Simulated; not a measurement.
# N_i (6-fold void) in GaN (F-43m), charge −1, part 2 of 2

One charge state (−1) of a self-interstitial in GaN (F-43m), run in a cell of 54 host atoms with 1 N put in.

Plane-wave PAW DFT, r2SCAN and HSE06; relaxation and single points of a defect supercell at fixed charge in a uniform background.

So far: The starting structure; Geometry, r2SCAN.

## 3. Single point

Level of this step: plane-wave PAW DFT, r2SCAN; single point of a supercell at fixed charge in a uniform background; PAW set soft_1.

This run also reports how far each state near the gap is spread, and the spin density at the nuclei.

Input file qm1_M2.semi/input.yaml:

```yaml
crystal:
  checkpoint: "../qm1_M2.relax.run"
  host: checkpoint
total_charge: -1
basis:
  ecutwfc: 500
  xc_grid: 2
hamiltonian:
  xc: r2scan
  pseudopotentials: { kind: paw, paw: { folder: soft_1 } }
kpoints:
  mp_grid: { grid: [2, 2, 2], shift: [0.5, 0.5, 0.5] }
magnetization:
  spin_polarized: true
  initial_magnetization: 2
  spin_locking: { lock_magnetization: hard }
scf:
  occupations: { method: fixed }
  max_iter: 80
output:
  forces: true
  charged_corrections:
    epsilon: 6.0
    static_epsilon: 10.56
    defect_position: [0.208333, 0.875, 0.708333]
  eigenvalues: true
  eigenstates: { localisation: true }
  efg: {}
checkpoint:
  read: "../qm1_M2.relax.run"
  write: "../qm1_M2.semi.run"
  compress: false
  write_wavefunctions: false
  write_every: 100000
```

Started as:

```console
$ dft run input.yaml --threads 32 --pin off --max-ram 84787MiB --backend cuda --events-out ev --progress --plain --runs-dir out --max-vram 78GiB
```

Numbers of over 12 decimals in the logs are rounded to 6 here.

Log:

```text
[...]
crystal.checkpoint: the structure is that of <dir>, a `relax` run, at its step 13: its result, under r2scan at a charge of -1 e; 55 atoms read, 0 with a starting moment; crystal.structure_sha256 for this input is
[...]
device memory: the entry about to start is reckoned to put 18.6 GiB on a device that reports 169.4 GiB free (of which the cap on the GPU budget leaves the run 78.0 GiB)
GPU FFT provider: cuFFT
GPU libraries: cuBLAS 13.8.1, cuFFT 12.4.0, cuSOLVER 12.3.2
GPU matrix products: emulated (plane waves: as basis.precision tells), large ones in fixed point in workspaces of 1.00 GiB
Crystal: 55 atoms, lattice volume = 614.353 Å³
Basis set: ecut = 500 eV, 15593 PW (Γ), exchange–correlation on 144×144×144 points (8 copies of the dense FFT grid, shifted against one another)
Bands: 302, of which v1, the nominal top of the filled ones, is band 246 counted from 1 (245 counted from 0)
Symmetry: 1 space group operations
[...]
k-points: 4 of 8 (time reversal used)
[...]
Stability of the state it starts from, as read at its close in the collinear treatment: not read, because the mixer in use, unlike msr1, does not test its closes by its own steps (another_mixer); its run was given moments
Starting moments: Σ|m| = 2 μB on 55 of 55 sites; this step starts from the density that it was given
[...]
GPU buffer pool allocated for 373248 grid points (all kernels)
GPU transforms: local potential and band sums: pruned to the plane-wave sphere, on 72×72×72
[...]
SCF iter   1: F=—  HF=-113128.284494 eV  |Δ(HF+E_count)|=         —  Δρ=5.25e-7 (↑5.25e-7 ↓5.24e-7)  dr2=6.19e-9  dr2_τ=3.54e-11  dr2_m=2.52e-11  M=2.000 μB ∫|m|=2.289 μB  Hψ=5970
[...]
SCF iter   2: F=-113128.284494 eV  HF=-113128.284494 eV  |Δ(HF+E_count)|=   4.57e-9  Δρ=4.03e-7 (↑4.01e-7 ↓4.03e-7)  dr2=3.78e-9  dr2_τ=2.04e-11  dr2_m=1.86e-12  M=2.000 μB ∫|m|=2.289 μB  Hψ=4416
SCF 1 converged in 2 iterations: F = -113128.284494 eV  dr2 = 3.78e-9
[...]
this state was not tested for a lower state beside it, because the mixer in use, unlike msr1, does not test its closes by its own steps (another_mixer; see scf.mixing.algorithm and scf.lower_state_search)
SCF converged after 2 iterations
Magnetization: 2.0000 μB (247.0000 up, 245.0000 down)
Absolute magnetization: 2.2934 μB (∫|ρ↑−ρ↓|, with the PAW one-centre terms)
[...]
Per-site moments (μB) at R_I (Å): [(0.000199066, 0.771732), (0.00582651, 0.797046), (0.00266724, 0.781509), [... 6 left out ...]
Free energy (F): -113128.284494 eV
[...]
Internal energy: -113128.284494 eV  (E = F + TS)
E sigma→0 (E₀):  -113128.284494 eV
Fermi energy:    10.696660 (↑ 10.387457, ↓ 10.696660) eV
[...]
--- Forces (eV/Å), atoms counted from 1 ---
  atom   1  Ga     0.00182653     0.00128017    -0.00033426
  atom   2  N     -0.00245812    -0.00182629    -0.00009004
  [... 2 atoms left out ...]
  atom   5  Ga     0.00384148     0.00690971    -0.00868641
  atom   6  N     -0.00071487    -0.00167171    -0.00020099
  [... 49 more lines of this table ...]
  max |Σ_I F_I| component: 5.63e-3 eV/Å
--- PAW observables at the nuclei: V_zz in 10²¹ V/m², potentials from the cell's mean, atoms counted from 1 ---
  [...]
--- Charged-cell corrections in eV (Makov–Payne, q = -1.000 e, ε = 6.000 of the electrons, 10.560 with the ions) ---
[...]
E_corr1          = +0.407697  (monopole, q²α_M/2εL)
  F Makov-Payne    = n/a  (the rows are of the electrons' constant alone; dft place-levels tells what screens the charge)
[...]
--- Band table (eV; the first three rows and the last of 8) ---
[...]
```

Run time: 5.8 s. Hardware: 1 × NVIDIA GB200 with 32 threads of Arm Neoverse V2, shared host; peak memory 2.8 GiB; 77 s of CPU time.

From eigenstates.tsv, first k-point; energies on the run's zero. The participation number counts the atoms that a state is spread over, of 55; bands count from 0.

```tsv
spin	band	energy (eV)	occupation	participation	largest share on	share
down	239	8.917	1.00	33.1	N22	0.06
down	240	9.105	1.00	31.6	N6	0.07
down	241	9.117	1.00	30.1	N36	0.07
down	242	9.546	1.00	32.8	N42	0.06
down	243	9.550	1.00	32.1	N34	0.07
down	244	10.556	1.00	5.5	N55	0.36
down	245	11.664	0.00	5.3	N55	0.40
down	246	11.814	0.00	5.2	N55	0.40
down	247	12.495	0.00	53.5	N24	0.02
down	248	14.214	0.00	51.3	Ga15	0.03
down	249	14.234	0.00	50.3	Ga15	0.03
up	241	9.042	1.00	34.2	N6	0.06
up	242	9.470	1.00	32.1	N34	0.07
up	243	9.485	1.00	33.7	N42	0.06
up	244	9.919	1.00	6.5	N55	0.35
up	245	10.174	1.00	7.1	N55	0.31
up	246	10.293	1.00	6.7	N55	0.31
up	247	12.449	0.00	52.9	N24	0.02
up	248	14.181	0.00	51.9	Ga15	0.03
up	249	14.195	0.00	50.3	Ga15	0.03
up	250	14.240	0.00	50.3	Ga15	0.03
up	251	14.309	0.00	45.7	Ga43	0.04
```

Under r2SCAN at the first k-point of a 2×2×2 shifted mesh, the highest filled state is spin down, spread over 5 of 55 atoms, and the lowest empty one, 1.11 eV above it, is spin down, spread over 5 of 55 atoms.

The largest moments in the atoms' spheres: N55 0.90, N18 0.16, N36 0.16, N4 0.16, N22 0.16, N54 0.01 μB.

Isotropic hyperfine couplings from the contact spin densities (Fermi contact term with core polarisation, no dipolar part), the largest:

```tsv
atom	isotope	distance from the centre (Å)	contact spin density (e/Å³)	A (MHz)
Ga35	69Ga	1.88	-1.36	-108.7
Ga21	69Ga	2.88	-1.36	-108.6
Ga5	69Ga	1.83	-1.35	-107.8
Ga23	69Ga	1.82	-1.35	-107.3
N36	14N	1.96	0.993	23.8
N18	14N	1.96	0.990	23.7
N22	14N	3.00	0.983	23.5
N4	14N	3.00	0.979	23.4
N55	14N	0.95	0.853	20.4
Ga27	69Ga	4.31	0.0506	4.0
```

## 4. Single point, HSE06

Exact exchange opens the gap and lessens the self-interaction that spreads bound carriers; this run is a single point, since a relaxation would cost many times more. This run also reports how far each state near the gap is spread, and the spin density at the nuclei.

qm1_M2.hybm/input.yaml, as its differences from qm1_M2.semi/input.yaml of step 3:

```diff
@@ -5,6 +5,6 @@
 basis:
-  ecutwfc: 500
+  ecutwfc: 420
   xc_grid: 2
 hamiltonian:
-  xc: r2scan
+  xc: hse06
   pseudopotentials: { kind: paw, paw: { folder: soft_1 } }
@@ -29,4 +29,3 @@
 checkpoint:
-  read: "../qm1_M2.relax.run"
-  write: "../qm1_M2.semi.run"
+  write: "../qm1_M2.hybm.run"
   compress: false
```

Log:

```text
[...]
davidson cushion auto → on  (no smearing: the cushion is to keep the highest requested band from converging to the state above it; pin scf.eigensolver.cushion to override)
[...]
Crystal: 55 atoms, lattice volume = 614.353 Å³
Basis set: ecut = 420 eV, 12039 PW (Γ), exchange–correlation on 128×128×128 points (8 copies of the dense FFT grid, shifted against one another)
Bands: 302, of which v1, the nominal top of the filled ones, is band 246 counted from 1 (245 counted from 0)
Symmetry: 1 space group operations
[...]
k-points: 4 of 8 (time reversal used)
[...]
Starting moments: Σ|m| = 2 μB on 5 of 55 sites
[...]
iter 1 solved again at ethr=1.38e-2 eV; its pass at ethr=1.00e-1 eV (dr2=6.78e1 eV) is discarded
[...]
Absolute magnetization: 2.2962 μB (∫|ρ↑−ρ↓|, with the PAW one-centre terms)
[...]
Per-site moments (μB) at R_I (Å): [(0.00011143, 0.771732), (0.00482885, 0.797046), (0.00230022, 0.781509), [... 6 left out ...]
Free energy (F): -112911.224045 eV
Frozen-core exchange: fock
[...]
Internal energy: -112911.224045 eV  (E = F + TS)
E sigma→0 (E₀):  -112911.224045 eV
Fermi energy:    10.028926 (↑ 9.695367, ↓ 10.028926) eV
[...]
--- Forces (eV/Å), atoms counted from 1 ---
  atom   1  Ga     0.00410865     0.00654048    -0.00595407
  atom   2  N     -0.00187751    -0.01071237    -0.00452525
  [... 2 atoms left out ...]
  atom   5  Ga     0.12502979    -0.08922858    -0.10441282
  atom   6  N     -0.11071089     0.00237662     0.00344552
  [... 49 more lines of this table ...]
  max |Σ_I F_I| component: 8.90e-5 eV/Å
[...]
E_corr1          = +0.407697  (monopole, q²α_M/2εL)
[...]
--- Band table (eV; the first three rows and the last of 8) ---
[...]
[key lines of the parts left out:]
Magnetization: 2.0000 μB (247.0000 up, 245.0000 down)
```

Wall time 35 s (1 × NVIDIA GB200 with 32 threads); peak memory 4.2 GiB.

The column dr2 measures how far the density is from self-consistency, as an energy; F and HF (Harris–Foulkes) agree once it is small.

Under HSE06 at a 2×2×2 shifted mesh the largest force component on this structure is 0.19 eV/Å, so it isn't at rest in these settings.

Under HSE06 at the first k-point of a 2×2×2 shifted mesh, the highest filled state is spin down, spread over 6 of 55 atoms, and the lowest empty one, 2.07 eV above it, is spin down, spread over 5 of 55 atoms.

The largest moments in the atoms' spheres: N55 0.94, N18 0.16, N36 0.16, N4 0.16, N22 0.16, N54 0.01 μB.

Isotropic hyperfine couplings from the contact spin densities (Fermi contact term with core polarisation, no dipolar part), the largest:

```tsv
atom	isotope	distance from the centre (Å)	contact spin density (e/Å³)	A (MHz)
Ga35	69Ga	1.88	-1.44	-115.1
Ga21	69Ga	2.88	-1.44	-114.9
Ga5	69Ga	1.83	-1.44	-114.5
Ga23	69Ga	1.82	-1.42	-113.2
N36	14N	1.96	0.966	23.1
```

From the caveats of place-levels on the HSE06 run of this state at a 2×2×2 shifted mesh, each cut to its opening words:

- charge −1 (2 μB): how wide its charge is, is not read beside other atoms or cores, and a band state would take no correction
- charge −1 (2 μB): its displacements don't fall off away from the defect: farther atoms stand 0.02 Å off the host's places
- charge −1 (2 μB): it set out from the moments of a save, which an earlier run chose
- charge −1 (2 μB): flagged: stability check not made

## 5. What came out

| Item | Value |
| --- | --- |
| charge | −1 |
| total moment | 2.00 μB, locked in the input |
| energy over the lowest state of this charge, uncorrected | 2.16 eV |
| energy gained in the first finished relaxation of this state as set up | 6.01 eV, from the start as set up |
| largest displacement from the places given at the start (r2SCAN) | 0.95 Å |
| neighbours of N55 (r2SCAN) | Ga 1.93, Ga 1.93, Ga 1.93, Ga 1.93, N 2.35, N 2.35, N 2.35, N 2.35 Å |
| correction by place-levels, image charge and alignment (HSE06) | 0.11 eV |
| highest filled state at the first k-point (r2SCAN, 2×2×2 shifted mesh) | spin down, spread over 5 of 55 atoms |
| lowest empty state at the first k-point (r2SCAN, 2×2×2 shifted mesh) | 1.11 eV above it, spin down, spread over 5 of 55 atoms |
| largest moment in an atom's sphere (r2SCAN, 2×2×2 shifted mesh) | 0.90 μB on N55, 1.0 Å from the centre |
| largest contact hyperfine coupling (r2SCAN, 2×2×2 shifted mesh) | -109 MHz (69Ga, Ga35) |
| highest filled state at the first k-point (HSE06, 2×2×2 shifted mesh) | spin down, spread over 6 of 55 atoms |
| lowest empty state at the first k-point (HSE06, 2×2×2 shifted mesh) | 2.07 eV above it, spin down, spread over 5 of 55 atoms |
| largest moment in an atom's sphere (HSE06, 2×2×2 shifted mesh) | 0.94 μB on N55, 1.0 Å from the centre |

What this shows: At charge −1 the cell relaxes by 6.01 eV from its start (a figure that depends in part on that start) in its first finished relaxation; after the last one (r2SCAN) atoms stand up to 0.95 Å from the places given at the start; at the first k-point (r2SCAN, 2×2×2 shifted mesh) the highest filled state is spread over 5 of 55 atoms and the lowest empty one lies 1.11 eV above it. place-levels (HSE06) holds charge −1 at 0 μB (lowest) and 2 μB (2.18 eV over the lowest), and puts (0/−1) at 2.80 eV and (−1/−2) at 5.11 eV (no change of the lowest state) above the valence top, with a gap of 3.00 eV. Another run of this charge, with another spin or start, lies 2.16 eV lower under HSE06 at a 2×2×2 shifted mesh, so this is not the ground state. The energy fell by 6.010 eV from the randomly displaced start; against the sites as typed, N55 ends farthest off, by 0.95 Å, once the mean shift is taken out. N55 ends 0.95 Å from where it was put, so the defect's name tells the start alone. Keep in mind (r2SCAN results): r2SCAN makes the gap too small and tends to spread out bound carriers.

[Logs are printed without paths, hosts, clocks, repeated set-up lines and the standing remarks that a program may print on its own settings, such as how far it seeks lower states.]

[Hosts, paths, dates, database ids (printed as entryN), source tags and the programs' standing remarks are cut or masked in the printed files.]

[A defect's name tells the site on which it was built; relaxed atoms can leave that site.]

[For some hosts the program warned that the k-mesh of the response run may be too coarse for force constants and the static dielectric constant; such warnings are not shown here.]
